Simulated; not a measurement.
## CeIn3: Hubbard U from linear response

Linear response gives U from how a shell's filling answers a small shift of its potential. The runs below do this for CeIn3.

Method: functionals named at each step; plane waves, collinear spin, no spin–orbit coupling.

Report form: the programs' logs are mostly left out.

In doubt: a part-filled 4f shell, where there is one, can sit in one of many states, so energies may not be the lowest and differences between runs may mislead; too few empty bands were carried (steps 3, 4, 6, 7), so the values of those runs are not to be relied on.

## (1) The starting structure

It takes space group Pm-3m (No. 221, cubic). Conventional cell: a = 4.691 Å, b = 4.691 Å, c = 4.691 Å, α = 90.00°, β = 90.00°, γ = 90.00°. Nearest to Ce lie 12 In at 3.32 Å. Nearest to In lie 4 Ce at 3.32 Å and 8 In at 3.32 Å. Farther neighbours are not listed.

Coordinates:

```cif
data_structure
_symmetry_space_group_name_H-M 'P 1'
_symmetry_Int_Tables_number 1
_cell_length_a 4.6907
_cell_length_b 4.6907
_cell_length_c 4.6907
_cell_angle_alpha 90.000
_cell_angle_beta 90.000
_cell_angle_gamma 90.000
_cell_volume 103.21
loop_
_atom_site_label
_atom_site_type_symbol
_atom_site_fract_x
_atom_site_fract_y
_atom_site_fract_z
_atom_site_occupancy
Ce1 Ce 0.00000 0.00000 0.00000 1
In2 In 0.00000 0.50000 0.50000 1
In3 In 0.50000 0.00000 0.50000 1
In4 In 0.50000 0.50000 0.00000 1
```

Open 4f shells have many stationary orbital fillings and no spin–orbit coupling acts here, so energy differences of a few meV can stem from the filling and not from the order.

## (2) Choosing the state

The response depends on the magnetic state, so a state is chosen first, with a typed U.

3 starts were run under PBE with U = 6.12 eV on Ce f; the lowest per atom is taken, and its run is shown. Energies are taken at zero occupation width.

Input file input.yaml:

```yaml
crystal:
  lattice:
    - [4.69074, 0.0, 0.0]
    - [0.0, 4.69074, 0.0]
    - [0.0, 0.0, 4.69074]
  atoms:
    - { symbol: Ce, position: [0.0, 0.0, 0.0], spin: 1.0 }
    - { symbol: In, position: [0.0, 0.5, 0.5] }
    - { symbol: In, position: [0.5, 0.0, 0.5] }
    - { symbol: In, position: [0.5, 0.5, 0.0] }
magnetization:
  spin_polarized: true
kpoints:
  mp_grid: { grid: [8, 8, 8] }
hamiltonian:
  xc: pbe
  hubbard: { sites: [{ species: Ce, l: f, u_eff: 6.12 }] }
scf:
  occupations: { method: fermi_dirac, width: 0.1 }
output:
  eigenvalues: true
```

Started as:

```sh
> dft run input.yaml --threads 2 --pin off --max-ram 5120MiB --backend cpu --events-out ev --progress --plain --runs-dir out
```

The job ended after 40 s (2 threads of Arm Neoverse V2, shared host; peak memory 0.75 GiB; 78 s of CPU time).

```
                         start  atoms        final state  energy (meV an atom)
                    parallel +      4      ferromagnetic                   0.0
compensated q=(1/2,1/2,1/2) +−      8  antiferromagnetic                   2.0
  compensated q=(0,1/2,1/2) +−      8  antiferromagnetic                   1.4
```

Spin moment in the sphere by atom:

```
atom  spin moment in the sphere (μB)
 Ce1                           0.999
 In2                          -0.001
 In3                          -0.007
 In4                          -0.001
```

Spin density of the compensated q=(1/2,1/2,1/2) +− start:

Spin density in the ac plane at fractional y = 0.000, with atoms of Ce and In within 0.2 Å of it.

Values in units of 1e-1 e/Å³, 10 rows by 16 columns, each cell a mean:
```
 9.2  4.1  0.6  0.0  0.0  0.0 -0.2 -3.2 -9.0 -4.2 -0.7  0.0  0.0  0.0  0.1  3.0
 0.9  0.5  0.7  0.2  0.0  0.0  0.0 -0.4 -0.9 -0.5 -0.7 -0.2  0.0  0.0  0.0  0.4
 0.1  0.0  0.0  0.1  0.0  0.0  0.0  0.0 -0.1  0.0  0.0 -0.1  0.0  0.0  0.0  0.0
 0.0  0.0  0.0  0.0  0.0  0.0  0.0  0.0  0.0  0.0  0.0  0.0  0.0  0.0  0.0  0.0
 0.0  0.0  0.0  0.0  0.0  0.0  0.0  0.0  0.0  0.0  0.0  0.0  0.0  0.0  0.0  0.0
 0.0  0.0  0.0  0.0  0.0  0.0  0.0  0.0  0.0  0.0  0.0  0.0  0.0  0.0  0.0  0.0
 0.0  0.0  0.0  0.0  0.0  0.0  0.0  0.0  0.0  0.0  0.0  0.0  0.0  0.0  0.0  0.0
 0.1  0.0  0.0  0.0 -0.1 -0.1  0.1 -0.1 -0.1  0.0  0.0  0.0  0.1  0.1 -0.1  0.1
 1.4  0.1  0.0  0.0 -0.1 -0.6 -1.5 -2.1 -1.4 -0.2  0.0  0.0  0.1  0.6  1.5  2.1
 8.9  0.8  0.0  0.0  0.0 -0.1 -1.7 -9.5 -8.8 -0.9  0.0  0.0  0.0  0.1  1.6  9.6
```
Columns run along a (9.4 Å), rows up along c (6.6 Å). Atoms in or near the plane, at fractional coordinates: Ce at (0.00, 0.00), Ce at (0.50, 0.00), In at (0.00, 0.50), In at (0.50, 0.50).

## (3) PBE, one cell

The cheapest recipe shifts the site in the one cell.

input.yaml, the sections that differ from step 2:

```yaml
crystal:
  lattice:
    - [4.69074, 0.0, 0.0]
    - [0.0, 4.69074, 0.0]
    - [0.0, 0.0, 4.69074]
  atoms:
    - { symbol: Ce, position: [0.0, 0.0, 0.0], spin: 1.1 }
    - { symbol: In, position: [0.0, 0.5, 0.5] }
    - { symbol: In, position: [0.5, 0.0, 0.5] }
    - { symbol: In, position: [0.5, 0.5, 0.0] }
kpoints:
  mp_grid: { grid: [6, 6, 6] }
hamiltonian:
  xc: pbe
  hubbard: { sites: [{ species: Ce, l: f, u_eff: linear-response }] }
# magnetization, scf, output: as in step 2
```

The job ended after 3.5 min (2 threads; peak memory 1.4 GiB).

The response of each shell:

```
site  electrons  χ₀ (1/eV)  χ (1/eV)  U (eV)
 Ce1      1.107     -1.116   -0.1698    4.99
```

For Ce1 the on-site elements alone give 1/χ₀ − 1/χ = 4.99 eV, the inverses of the full matrices 4.99 eV, and the program reports 4.99 eV. The state, moments and gap printed next belong to the closing SCF at this U.

Read from the output:

```
magnetization  : 1.007 μB
final state    : ferromagnetic
largest moment : 0.994 μB
```

U on Ce is 4.99 eV. All images of the site are shifted together here, so the value is not converged.

The run warns that the state on which the response was measured is in doubt.

## (4) PBE, q-mesh 2×2×2

A mesh of wavevectors stands for a supercell in which the shifted site is farther from its images.

Edit input.yaml of step 3 so:

```diff
@@ -16,3 +16,5 @@
   xc: pbe
-  hubbard: { sites: [{ species: Ce, l: f, u_eff: linear-response }] }
+  hubbard:
+    sites: [{ species: Ce, l: f, u_eff: linear-response }]
+    lr: { qmesh: [2, 2, 2] }
 scf:
```

Run time: 5.2 min. Hardware: 2 threads; peak memory 1.4 GiB; 10 min of CPU time.

The response of each shell:

```
site  electrons  χ₀ (1/eV)  χ (1/eV)  U (eV)
 Ce1      1.107     -3.984   -0.1798    5.30
```

For Ce1 the on-site elements alone give 1/χ₀ − 1/χ = 5.31 eV, the inverses of the full matrices 5.26 eV, and the program reports 5.30 eV, after an interpolation towards a dense mesh that it makes on unshifted meshes and on single cells of several shells. The state, moments and gap printed next belong to the closing SCF at this U.

Read from the output:

- magnetization: 1.007 μB
- final state: ferromagnetic
- largest moment: 0.996 μB

U on Ce is 5.30 eV here against 4.99 eV (+6 %) in the run that differs in the way the response is sampled alone (PBE, one cell), at 1.5 times its CPU time. Only one of the two values carries the program's interpolation, which is part of the difference.

The run warns that the state on which the response was measured is in doubt.

## (5) PBE, one cell

This input is changed on purpose, to see how the response run answers a poor choice.

input.yaml, the sections that differ from step 4:

```yaml
kpoints:
  mp_grid: { grid: [8, 8, 8] }
hamiltonian:
  xc: pbe
  hubbard:
    sites: [{ species: Ce, l: f, u_eff: linear-response }]
    lr: { max_cycles: 5 }
scf:
  occupations: { method: fermi_dirac, width: 0.1 }
  max_iter: 100
# crystal, magnetization, output: as in step 4
```

The job ended after 0.09 s (2 threads; peak memory 0.085 GiB).

The input was rejected at the start.

The program's message: “Error: inconsistent input (hamiltonian.hubbard.lr, hamiltonian.hubbard.sites[].u_eff, hamiltonian.hubbard.v[].v): tol/max_cycles/mixing control the self-consistent fixed-point loop, which the one-shot …”

The fault put into the input: cycles asked of a one-shot U.

## (6) PBE, shifted q-mesh 2×2×2

A mesh of wavevectors stands for a supercell in which the shifted site is farther from its images; shifted off q = 0, it leaves out the wavevector at which all images move together.

Edit input.yaml of step 5 so:

```diff
@@ -18,6 +18,5 @@
     sites: [{ species: Ce, l: f, u_eff: linear-response }]
-    lr: { max_cycles: 5 }
+    lr: { qmesh: [2, 2, 2], qmesh_shift: [0.5, 0.5, 0.5] }
 scf:
   occupations: { method: fermi_dirac, width: 0.1 }
-  max_iter: 100
 output:
```

It took 8.2 min on 2 threads; peak memory 2.5 GiB.

Site by site:

```
site  electrons  χ₀ (1/eV)  χ (1/eV)  U (eV)
 Ce1      1.110     -4.336   -0.1796    5.34
```

For Ce1 the on-site elements alone give 1/χ₀ − 1/χ = 5.34 eV, the inverses of the full matrices 5.34 eV, and the program reports 5.34 eV. The state, moments and gap printed next belong to the closing SCF at this U.

Numbers from this step:

```
magnetization  : 1.016 μB
final state    : ferromagnetic
largest moment : 0.996 μB
```

U on Ce is 5.34 eV here against 5.30 eV (+0.7 %) in the run that differs in the way the response is sampled and in its k-mesh (PBE, q-mesh 2×2×2), at 1.6 times its CPU time. Only one of the two values carries the program's interpolation, which is part of the difference.

The run warns that the state on which the response was measured is in doubt.

## (7) PBE, one cell, self-consistent

The one-shot value comes from a state without U, which may be far from the corrected one. Cycling feeds each U back until it stands.

input.yaml, the sections that differ from step 6:

```yaml
kpoints:
  mp_grid: { grid: [6, 6, 6] }
hamiltonian:
  xc: pbe
  hubbard:
    sites: [{ species: Ce, l: f, u_eff: self-consistent }]
    lr: { max_cycles: 12 }
# crystal, magnetization, scf, output: as in step 6
```

Wall time 3.9 min (2 threads); peak memory 1.4 GiB.

U by cycle:

```
cycle  U put in (eV)  largest change (eV)
    1              0                  5.0
    2           5.00                 0.18
    3           5.18                0.011
    4           5.19               8.2e-4
```

Site by site:

```
site  electrons  χ₀ (1/eV)  χ (1/eV)  U (eV)
 Ce1     0.8945    -0.9642   -0.1605    5.19
```

For Ce1 the on-site elements alone give 1/χ₀ − 1/χ = 5.19 eV, the inverses of the full matrices 5.19 eV, and the program reports 5.19 eV. The state, moments and gap printed next belong to the closing SCF at this U.

Read from the output:

```
magnetization  : 1.007 μB
final state    : ferromagnetic
largest moment : 0.995 μB
```

U on Ce is 5.19 eV here against 4.99 eV (+4 %) in the run that differs in self-consistency alone (PBE, one cell), at 1.1 times its CPU time. Both come from one cell, whose images are shifted too.

The run warns that the state on which the response was measured is in doubt.

## (8) PBE, q-mesh 2×2×2, augmentation-sphere projectors, datasets made for the crystal, standard search for lower states

The orbitals on which electrons are counted define U, so another set of projectors gives another number. Changed on purpose: datasets made for the crystal, standard search for lower states.

input.yaml, the sections that differ from step 7:

```yaml
hamiltonian:
  xc: pbe
  hubbard:
    sites: [{ species: Ce, l: f, u_eff: linear-response }]
    projectors: augmentation-sphere
    lr: { qmesh: [2, 2, 2] }
  pseudopotentials: { kind: all_electron, datasets: crystal }
scf:
  occupations: { method: fermi_dirac, width: 0.1 }
  lower_state_search: standard
# crystal, magnetization, kpoints, output: as in step 7
```

Wall time 0.44 s (2 threads); peak memory 0.14 GiB.

The program refused the input before any cycle.

The program's message: “Error: 2 input errors — fix all and re-run”

## (9) Comparison

1 further run (PBE, supercell ×2) did not converge, ran out of time or was refused, and is not shown.

```
                           run  k-mesh  state of the response  U(Ce) (eV)  largest moment at that U (μB)  CPU time
                 PBE, one cell   6×6×6           chosen order        4.99                           0.99     7 min
             PBE, q-mesh 2×2×2   6×6×6           chosen order        5.30                           1.00    10 min
     PBE, shifted q-mesh 2×2×2   8×8×8           chosen order        5.34                           1.00    16 min
PBE, one cell, self-consistent   6×6×6           chosen order        5.19                           0.99   7.7 min
```

## (10) What came out

```
U(Ce), one-shot value on the finest mesh : 5.34 eV
U(Ce), self-consistent (one cell)        : 5.19 eV
range of U(Ce) over these recipes        : 4.99 to 5.34 eV
```

What this shows: Linear response puts U for Ce in CeIn3 at 5.3 eV (PBE, shifted q-mesh 2×2×2), and the recipes tried spread from 5.0 to 5.3 eV. The cheapest one-shot value (PBE, one cell) is 4.99 eV and that on the finest mesh (PBE, shifted q-mesh 2×2×2) 5.34 eV, -6 % apart, at 2.3 times the CPU time. Iterating U to self-consistency took 4 cycles and ends at 5.19 eV, against 4.99 eV in one shot on the same sampling. Every run warned that its reference state is in doubt. The magnetic states on which the responses were measured: chosen order; 3 starts finished among the 3 run to choose the order. Open 4f shells have many stationary orbital fillings and no spin–orbit coupling acts here, so energy differences of a few meV can stem from the filling and not from the order.

1 further run of the session is left out of this account and of its counts and ranges: runs hit by known faults of a program or its files, repeats, responses too ill-conditioned to give a U, cells squeezed past sense, harmless faults, or fits whose shells could not be counted again from the structure.

[Logs and program files are shortened in this print: banners, set-up blocks, solver, clock and traceback lines can be left out without a mark of their own.]

[Logs are printed without paths, hosts, clocks, repeated set-up lines and the standing remarks that a program may print on its own settings, such as how far it seeks lower states.]

[Hosts, paths, dates, database ids (printed as entryN), source tags and the programs' standing remarks are cut or masked in the printed files.]

[Where a cell is said to come from a database of computed structures, the database is the Materials Project.]
